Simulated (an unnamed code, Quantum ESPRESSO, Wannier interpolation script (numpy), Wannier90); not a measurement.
## Cr: intrinsic spin Hall effect

Wanted: a Wannier model of Cr with spin–orbit coupling and its spin Hall conductivity.

Method: PBE, plane waves, spinors with spin–orbit coupling; Wannier interpolation on the unnamed code's states.

## 1. Starting point

The structure is cubic, space group Im-3m (No. 229). Conventional cell: a = 2.969 Å, b = 2.969 Å, c = 2.969 Å, α = 90.00°, β = 90.00°, γ = 90.00°. Nearest to Cr lie 8 Cr at 2.57 Å.

The cell is taken from the Materials Project. 

## 2. The state with spin–orbit coupling

Anomalous and spin Hall currents need spin–orbit coupling here, so the states are spinors from the start. The run fixes the density and the energy scale for the windows of the Wannier step. With the coupling on, the direction of the moments lowers the symmetry and decides which components may be finite. A path through the zone is solved too, as a test for the model.

Starting order: parallel moments, majority spin along (0.00, 0.00, 1.00).

Input file input.yaml:

```yaml
crystal:
  lattice:
    - [2.9688993551, 0.0, 0.0]
    - [0.0, 2.9688993551, 0.0]
    - [0.0, 0.0, 2.9688993551]
  atoms:
    - { symbol: Cr, position: [0.0, 0.0, 0.0], spin: 2.5, spin_axis: [0.0, 0.0, 1.0] }
    - { symbol: Cr, position: [0.5, 0.5, 0.5], spin: 2.5, spin_axis: [0.0, 0.0, 1.0] }
kpoints:
  mp_grid: { grid: [7, 7, 7] }
  band_path:
    path:
      - [0.0, 0.0, 0.0]
      - [0.0, 1.0, 0.0]
      - [0.5, 0.5, 0.0]
      - [0.0, 0.0, 0.0]
      - [0.5, 0.5, 0.5]
      - [0.0, 1.0, 0.0]
    npoints: 15
scf:
  occupations: { method: fermi_dirac, width: 0.05 }
  n_extra_bands: 26
  max_iter: 120
hamiltonian:
  xc: pbe
  pseudopotentials: { kind: nc_fr }
magnetization:
  noncollinear: true
  spin_orbit: true
basis:
  ecutwfc: 1020.0
output:
  write_bands: true
  eigenvalues: true
checkpoint:
  write: ck
```

On the command line:

```sh
> dft run input.yaml --threads 2 --pin off --max-ram 6144MiB --backend cpu --events-out ev --progress --plain --runs-dir out
```

Numbers of over 12 decimals in the logs are rounded to 6 here.

Log:

```text
Warning: basis.ecutwfc = 1020 eV is below the records' recommended 1278.935154 eV, and the density's cutoff is lower with it unless basis.ecutrho_ratio is high enough to keep the records' density cutoff: compare with a run at a higher cutoff
scf.n_extra_bands = 26 over 28 filled bands (N_el = 28.0): the run solves 54 bands
Engine: dft, aarch64-unknown-linux-gnu
Pseudopotentials: kind: nc_fr
Pseudopotential: Cr, nc_fr, valence charge 14, recommended cutoff 1278.935154 eV (normal), Cr.nc_fr.paw (PseudoDojo's, or run here from an input of PseudoDojo's: the run reads no file of this project's for it)
Functional definition: PBE
  parameter kappa = 0.804
  parameter beta = 0.066725
  exchange = pbe_x(kappa = kappa, mu = beta*pi^2/3)
  correlation = pbe_c(beta = beta)
Crystal: 2 atoms, lattice volume = 26.169 Å³
Basis set: ecut = 1020 eV, 1935 PW (Γ)
Bands: 54, of which v1, the nominal top of the filled ones, is band 28 counted from 1 (27 counted from 0)
Symmetry: 16 space group operations + 16 with time reversal
Magnetic group: BNS 139.537 (UNI 1197), of the structure as read, at distance tolerance 3.0e-5 Å
k-points: 40 of 343 (time reversal used)
Projection manifold: j_resolved (fully-relativistic pseudo-atomic orbitals)
Non-local potential: Cr, projectors of the file, l = 0: 2, l = 1: 4, l = 2: 4
Initial density: superposition of atomic densities (chi_scale 0.1, normalization cell)
Starting moments: Σ|m| = 5 μB on 2 of 2 sites
Initial wavefunctions: pseudopotential atomic-orbital guess
Functional: x = pbe(κ = 0.804, μ = 0.219515), c = pbe(β = 0.066725)
SCF iter   1: F=—  HF=-4844.305901 eV  |F-HF|=—  |Δ(HF+E_count)|=         —  Δρ=3.31e-1  dr2=1.14e1  dr2_m=6.58e0  ethr=3.10e-3  |M|=1.52e0 ∫|m|=1.56e0 μB  |m|>n=0.0e0 m-floor=0.0e0 τ_xc=0.0e0 mc-row=0.0e0  β_m=0.30  ⟨swp⟩=7.2  Hψ=11489  notcnv=0  defer=405
preconditioner: auto → none  [metal: Δε(μ)=0.032 eV  Ē_g=11.865 eV  σ=0.050 eV  W_gap=0.16  n_scr=6 (ndim 8)  ℏωp=25.1 eV  f_vac=0.000  D(μ)=2.37/eV (n_scr^D=26)  sad-step TF]
SCF iter   2: F=—  HF=-4842.688838 eV  |F-HF|=—  |Δ(HF+E_count)|=    1.62e0  Δρ=2.45e-1  dr2=3.78e0  dr2_m=3.60e0  ethr=3.10e-3  |M|=1.30e0 ∫|m|=1.38e0 μB  |m|>n=0.0e0 m-floor=0.0e0 τ_xc=2.0e-3 mc-row=0.0e0  β_m=0.30  ⟨swp⟩=3.4  Hψ=4189  notcnv=0  defer=590
SCF iter   3: F=—  HF=-4842.148661 eV  |F-HF|=—  |Δ(HF+E_count)|=   5.40e-1  Δρ=1.64e-1  dr2=1.70e-1  dr2_m=1.61e0  ethr=3.10e-3  |M|=1.37e0 ∫|m|=1.40e0 μB  |m|>n=0.0e0 m-floor=0.0e0 τ_xc=3.4e-3 mc-row=0.0e0  β_m=0.30  ⟨swp⟩=3.1  Hψ=3867  notcnv=0  defer=586
SCF iter   4: F=—  HF=-4842.411497 eV  |F-HF|=—  |Δ(HF+E_count)|=   2.63e-1  Δρ=1.52e-1  dr2=3.79e-1  dr2_m=1.39e0  ethr=6.09e-4  |M|=9.40e-1 ∫|m|=1.01e0 μB  |m|>n=0.0e0 m-floor=0.0e0 τ_xc=4.5e-3 mc-row=0.0e0  β_m=0.30  ⟨swp⟩=2.0  Hψ=4096  notcnv=0  defer=586
SCF iter   5: F=—  HF=-4842.481639 eV  |F-HF|=—  |Δ(HF+E_count)|=   7.01e-2  Δρ=1.22e-1  dr2=3.55e-3  dr2_m=8.97e-1  ethr=6.09e-4  |M|=7.46e-1 ∫|m|=8.29e-1 μB  |m|>n=0.0e0 m-floor=0.0e0 τ_xc=4.5e-3 mc-row=0.0e0  β_m=0.30  ⟨swp⟩=3.1  Hψ=3293  notcnv=0  defer=586
SCF iter   6: F=—  HF=-4842.597463 eV  |F-HF|=—  |Δ(HF+E_count)|=   1.16e-1  Δρ=1.05e-1  dr2=2.44e-3  dr2_m=6.58e-1  ethr=1.27e-5  |M|=5.33e-1 ∫|m|=6.29e-1 μB  |m|>n=0.0e0 m-floor=0.0e0 τ_xc=4.2e-3 mc-row=0.0e0  β_m=0.30  ⟨swp⟩=2.0  Hψ=3512  notcnv=0  defer=586
SCF iter   7: F=—  HF=-4842.683160 eV  |F-HF|=—  |Δ(HF+E_count)|=   8.57e-2  Δρ=8.24e-2  dr2=8.79e-3  dr2_m=4.07e-1  ethr=8.73e-6  |M|=4.47e-1 ∫|m|=5.31e-1 μB  |m|>n=0.0e0 m-floor=0.0e0 τ_xc=3.5e-3 mc-row=0.0e0  β_m=0.30  ⟨swp⟩=2.9  Hψ=3390  notcnv=0  defer=586
SCF iter   8: F=—  HF=-4842.732523 eV  |F-HF|=—  |Δ(HF+E_count)|=   4.94e-2  Δρ=6.40e-2  dr2=4.98e-4  dr2_m=2.46e-1  ethr=8.73e-6  |M|=3.93e-1 ∫|m|=4.66e-1 μB  |m|>n=0.0e0 m-floor=0.0e0 τ_xc=2.8e-3 mc-row=0.0e0  β_m=0.30  ⟨swp⟩=2.6  Hψ=3120  notcnv=0  defer=586
SCF iter   9: F=—  HF=-4842.763024 eV  |F-HF|=—  |Δ(HF+E_count)|=   3.05e-2  Δρ=5.02e-2  dr2=1.11e-4  dr2_m=1.51e-1  ethr=1.78e-6  |M|=3.46e-1 ∫|m|=4.10e-1 μB  |m|>n=0.0e0 m-floor=0.0e0 τ_xc=2.2e-3 mc-row=0.0e0  β_m=0.30  ⟨swp⟩=2.6  Hψ=3475  notcnv=0  defer=566
Mixer restart at iter 9: flushing history
spin-set hold released at iteration 9 (site moments contracting): the magnetisation degrees of freedom join the quasi-Newton model from the next iteration; the mixer history was flushed
SCF iter  10: F=—  HF=-4842.782142 eV  |F-HF|=—  |Δ(HF+E_count)|=   1.91e-2  Δρ=4.02e-2  dr2=2.52e-5  dr2_m=9.68e-2  ethr=3.96e-7  |M|=3.03e-1 ∫|m|=3.58e-1 μB  |m|>n=0.0e0 m-floor=0.0e0 τ_xc=1.7e-3 mc-row=0.0e0  β_m=0.54  ⟨swp⟩=3.0  Hψ=3021  notcnv=0  defer=566
SCF iter  11: F=—  HF=-4842.816400 eV  |F-HF|=—  |Δ(HF+E_count)|=   3.43e-2  Δρ=8.78e-3  dr2=1.66e-4  dr2_m=4.63e-3  ethr=9.01e-8  |M|=1.43e-1 ∫|m|=1.61e-1 μB  |m|>n=0.0e0 m-floor=0.0e0 τ_xc=3.1e-4 mc-row=0.0e0  β_m=0.72  ⟨swp⟩=3.7  Hψ=4593  notcnv=0  defer=566
SCF iter  12: F=—  HF=-4842.819153 eV  |F-HF|=—  |Δ(HF+E_count)|=   2.75e-3  Δρ=3.26e-3  dr2=3.67e-4  dr2_m=6.40e-4  ethr=9.01e-8  |M|=6.84e-2 ∫|m|=7.52e-2 μB  |m|>n=0.0e0 m-floor=0.0e0 τ_xc=6.7e-5 mc-row=0.0e0  β_m=0.68  ⟨swp⟩=3.2  Hψ=4378  notcnv=0  defer=538
SCF iter  13: F=—  HF=-4842.819411 eV  |F-HF|=—  |Δ(HF+E_count)|=   2.58e-4  Δρ=2.16e-3  dr2=5.45e-5  dr2_m=2.81e-4  ethr=9.01e-8  |M|=4.67e-2 ∫|m|=5.11e-2 μB  |m|>n=0.0e0 m-floor=0.0e0 τ_xc=3.1e-5 mc-row=0.0e0  β_m=0.79  ⟨swp⟩=3.0  Hψ=3267  notcnv=0  defer=538
SCF iter  14: F=—  HF=-4842.819680 eV  |F-HF|=—  |Δ(HF+E_count)|=   2.69e-4  Δρ=5.81e-4  dr2=1.59e-7  dr2_m=2.03e-5  ethr=9.01e-8  |M|=7.29e-3 ∫|m|=9.05e-3 μB  |m|>n=0.0e0 m-floor=0.0e0 τ_xc=9.5e-7 mc-row=0.0e0  β_m=0.89  ⟨swp⟩=3.2  Hψ=3257  notcnv=0  defer=538
SCF iter  15: F=—  HF=-4842.819693 eV  |F-HF|=—  |Δ(HF+E_count)|=   1.33e-5  Δρ=1.79e-4  dr2=7.12e-8  dr2_m=1.93e-6  ethr=3.57e-10  |M|=2.77e-3 ∫|m|=3.19e-3 μB  |m|>n=0.0e0 m-floor=0.0e0 τ_xc=1.0e-7 mc-row=0.0e0  β_m=0.95  ⟨swp⟩=12.3  Hψ=12621  notcnv=0
SCF iter  16: F=—  HF=-4842.819694 eV  |F-HF|=—  |Δ(HF+E_count)|=   1.43e-6  Δρ=4.00e-5  dr2=7.56e-8  dr2_m=9.60e-8  ethr=2.54e-10  |M|=8.08e-4 ∫|m|=8.58e-4 μB  |m|>n=0.0e0 m-floor=0.0e0 τ_xc=5.2e-9 mc-row=0.0e0  β_m=0.82  ⟨swp⟩=4.0  Hψ=6991  notcnv=0
SCF iter  17: F=—  HF=-4842.819695 eV  |F-HF|=—  |Δ(HF+E_count)|=   4.06e-8  Δρ=1.57e-5  dr2=7.36e-10  dr2_m=1.48e-8  ethr=2.54e-10  |M|=3.59e-4 ∫|m|=3.66e-4 μB  |m|>n=0.0e0 m-floor=0.0e0 τ_xc=4.9e-10 mc-row=0.0e0  β_m=0.91  ⟨swp⟩=2.0  Hψ=3452  notcnv=0
SCF iter  18: F=—  HF=-4842.819695 eV  |F-HF|=—  |Δ(HF+E_count)|=   1.55e-8  Δρ=2.21e-6  dr2=1.11e-11  dr2_m=2.96e-10  ethr=2.63e-12  |M|=4.32e-5 ∫|m|=4.34e-5 μB  |m|>n=0.0e0 m-floor=0.0e0 τ_xc=6.0e-11 mc-row=0.0e0  β_m=0.96  ⟨swp⟩=3.0  Hψ=4586  notcnv=0
SCF iter  19: F=-4842.819695 eV  HF=-4842.819695 eV  |F-HF|=7.28e-12  |Δ(HF+E_count)|=  2.20e-10  Δρ=6.64e-7  dr2=5.53e-13  dr2_m=2.76e-11  ethr=1.00e-12  |M|=1.42e-5 ∫|m|=1.47e-5 μB  |m|>n=0.0e0 m-floor=0.0e0 τ_xc=3.5e-12 mc-row=0.0e0  ⟨swp⟩=2.0  Hψ=3434  notcnv=0
WARN: the starting moments were not kept: the SCF closed with an absolute magnetisation of 1.4e-5 μB, where they sum to 5 μB in size (2 sites). That is at most 0.1 of that sum. Measured as dr2_m measures the in/out step, that magnetisation stands 1.1e-10 eV from none, at or under the dr2_threshold of 1.0e-7 eV: it is no larger than a step whose dr2_m would equal this threshold. The system may hold no moment; this SCF [...]
SCF 1 converged in 19 iterations: F = -4842.819695 eV  dr2 = 5.53e-13
NSCF: frozen V_eff on 76 k-points
SCF converged after 19 iterations
Magnetization: |M| = 0.0000 μB,  M = (-0.0000, -0.0000, -0.0000) μB
Absolute magnetization: 0.0000 μB (∫|m|)
  site 0: m = (-0.0000, +0.0000, -0.0000) μB, |m| = 0.0000 μB  (R = 1.06 Å)
  site 1: m = (-0.0000, +0.0000, -0.0000) μB, |m| = 0.0000 μB  (R = 1.06 Å)
Free energy (F): -4842.819695 eV
Harris-Foulkes:  -4842.819695 eV  (|F-HF|=7.28e-12)
Internal energy: -4842.799628 eV  (E = F + TS)
E sigma→0 (E₀):  -4842.809661 eV
Entropy (-TS):   -0.020066 eV (-10.033 meV/atom)
Fermi energy:    17.045728 eV
--- Per-component energies (eV) ---
  E_band       = -355.928997
  E_kinetic    = 2080.194598
  E_local      = -3445.466429  (includes V_loc(G=0)·N_el)
  E_nonlocal   = -342.462274
  E_hartree    = 1038.721964
  E_xc         = -714.215983
  E_vxc        = -725.638858  (∫ρ·V_xc dr)
  E_ewald      = -3459.571505
  E_smearing   = -0.020066  (= −TS)
  E_closure    = 0.000000  (closes the sum)
  Σ components = -4842.819695   (vs F -4842.819695, Δ=0.00e0)
--- Band table (eV; the first three rows and the last of 40) ---
  k-point 0: bands = [... 24 lower, 16.2128, 16.2128, 16.2656, 16.2656, 17.9928, 17.9928, 17.9929, 17.9929, ... 22 higher]
  k-point 1: bands = [... 24 lower, 16.2315, 16.2315, 16.3654, 16.3654, 17.7374, 17.7374, 18.0923, 18.0923, ... 22 higher]
  k-point 2: bands = [... 24 lower, 16.2572, 16.2572, 16.7295, 16.7295, 17.0342, 17.0342, 17.7138, 17.7138, ... 22 higher]
  k-point 39: bands = [... 24 lower, 15.1006, 15.1006, 15.1007, 15.1007, 18.2730, 18.2730, 18.2750, 18.2750, ... 22 higher]
```

It took 59 s on 2 threads of Arm Neoverse V1, shared host; peak memory 0.58 GiB; 2 min of CPU time.

In the SCF lines HF is the Harris–Foulkes energy and dr2 the Hartree energy of the density residual, in eV; the loop may stop once dr2 is under the threshold and the program's other checks hold. Hψ counts applications of the Hamiltonian.

Numbers from this step:

- Fermi energy: 17.05 eV
- magnetization: 0 μB

The spin moment about the atom, smooth weight 0.5 Å wide vanishes on all atoms.

The moments are lost.

The cutoff lies under the one recommended for these potentials, to save time; total energies need not be converged at it.

## 3. Wannier functions

The dense sums are done on a tight-binding model made from this coarse mesh. The frozen window covers the Fermi energy, where the model has to be best; the outer window reaches high to give the trial orbitals states to project on.

Trial orbitals: Cr 4s, Cr 4p and Cr 3d (36 spinor functions). The windows are counted from the Fermi energy of the run before: outer to 44.8 eV above it, frozen to 3.0 eV.

input.yaml, the sections that differ from step 2:

```yaml
kpoints:
  mp_grid: { grid: [7, 7, 7] }
checkpoint:
  read: ck
  post_process_only: true
output:
  wannier:
    kmesh: [5, 5, 5]
    projections:
      - { species: Cr, l: s, shell: 4 }
      - { species: Cr, l: p, shell: 4 }
      - { species: Cr, l: d, shell: 3 }
    seedname: w
    disentanglement: { window: [9.36, 61.85], frozen_window: [9.36, 20.05] }
# crystal, scf, hamiltonian, magnetization, basis: as in step 2
```

Log:

```text
[...]
Cr: the file doesn't list 4p, so it is added from the neutral free atom
[...]
Crystal: 2 atoms, lattice volume = 26.169 Å³
Basis set: ecut = 1020 eV, 1935 PW (Γ)
Bands: 54, of which v1, the nominal top of the filled ones, is band 28 counted from 1 (27 counted from 0)
Symmetry: 16 space group operations + 16 with time reversal
[...]
k-points: 40 of 343 (time reversal used)
Projection manifold: j_resolved (fully-relativistic pseudo-atomic orbitals)
[...]
Stability of the state it starts from, as read at its close in the noncollinear treatment: not read negative (Ritz values of 1 − χ₀K, real part plus size of imaginary part, from 0.38 to 0.40, by its mixing steps under the symmetry group of the SCF that read it)
Starting moments: Σ|m| = 5 μB on 2 of 2 sites; this step starts from the density that it was given
[...]
NSCF: frozen V_eff on 40 k-points
SCF 1: post-processed at a frozen density
[...]
WARN: eigensolver did not converge (k=15): 2 band(s) unlocked after 20 sweeps at ethr=1.10e-12 eV (storage-precision floor; scheduled 1.00e-12 eV) (lowest unlocked band 52, counted from 0; max residual 3.42e-5 eV among the unlocked bands, 3.42e-5 eV over every band; other slots of this pass that fall short are told together in one closing line; warning suppressed until the next SCF loop or pass starts)
WARN: eigensolver did not converge in 5 slots of this pass, the one above among them; of largest residual over every band (k=20): 2 band(s) unlocked (lowest unlocked band 52, counted from 0; max residual 1.96e-1 eV among the unlocked bands, 1.96e-1 eV over every band); of lowest unlocked band (k=15): band 52
the Wannier pass solved 21 of the 125 points of its mesh, and has the states at the others by symmetry: states obtained by the crystal's operations at points that were solved too leave a residual of 8.10e-13 eV (read by the count's bands and the next), within 8.33e-6 eV
[...]
post-processed at a frozen density (a non-self-consistent diagonalisation pass)
Frozen density: held to its close (this run's Kohn–Sham map moves it by 1.009 times the closing residual that it is held to, a close tighter than 2.5e-8 e/Å³ being held as that figure; up to 4 times is held)
Magnetization: |M| = 0.0000 μB,  M = (+0.0000, -0.0000, -0.0000) μB
Absolute magnetization: 0.0000 μB (∫|m|)
  site 0: m = (-0.0000, +0.0000, -0.0000) μB, |m| = 0.0000 μB  (R = 1.06 Å)
  site 1: m = (-0.0000, +0.0000, -0.0000) μB, |m| = 0.0000 μB  (R = 1.06 Å)
Free energy (F): -4842.819695 eV
[...]
Internal energy: -4842.799628 eV  (E = F + TS)
E sigma→0 (E₀):  -4842.809661 eV
Entropy (-TS):   -0.020066 eV (-10.033 meV/atom)
Fermi energy:    17.045728 eV
[...]
--- Band table (eV; the first three rows and the last of 40) ---
  k-point 0: bands = [... 24 lower, 16.2128, 16.2128, 16.2656, 16.2656, 17.9928, 17.9928, 17.9929, 17.9929, ... 22 higher]
  k-point 1: bands = [... 24 lower, 16.2315, 16.2315, 16.3654, 16.3654, 17.7374, 17.7374, 18.0923, 18.0923, ... 22 higher]
  k-point 2: bands = [... 24 lower, 16.2572, 16.2572, 16.7295, 16.7295, 17.0342, 17.0342, 17.7138, 17.7138, ... 22 higher]
  k-point 39: bands = [... 24 lower, 15.1006, 15.1006, 15.1007, 15.1007, 18.2730, 18.2730, 18.2750, 18.2750, ... 22 higher]
```

The job ended after 1.8 min (2 threads; peak memory 1.5 GiB; 3.6 min of CPU time).

The run warns that some states missed the solver's threshold; the test on the path below shows whether that reached the model.

The run wrote the overlaps, projections and energies for the next step.

[end of part 1 of 2]

[Logs and program files are shortened in this print: banners, set-up blocks, solver, clock and traceback lines can be left out without a mark of their own.]

[Logs are printed without paths, hosts, clocks, repeated set-up lines and the standing remarks that a program may print on its own settings, such as how far it seeks lower states.]

[Hosts, paths, dates, database ids (printed as entryN), source tags and the programs' standing remarks are cut or masked in the printed files.]

[Where a cell is said to come from a database of computed structures, the database is the Materials Project.]

[Lattice constants of own cells that a recipe calls measured were typed without a cited source.]

[This study's Quantum ESPRESSO runs used version 7.5.]
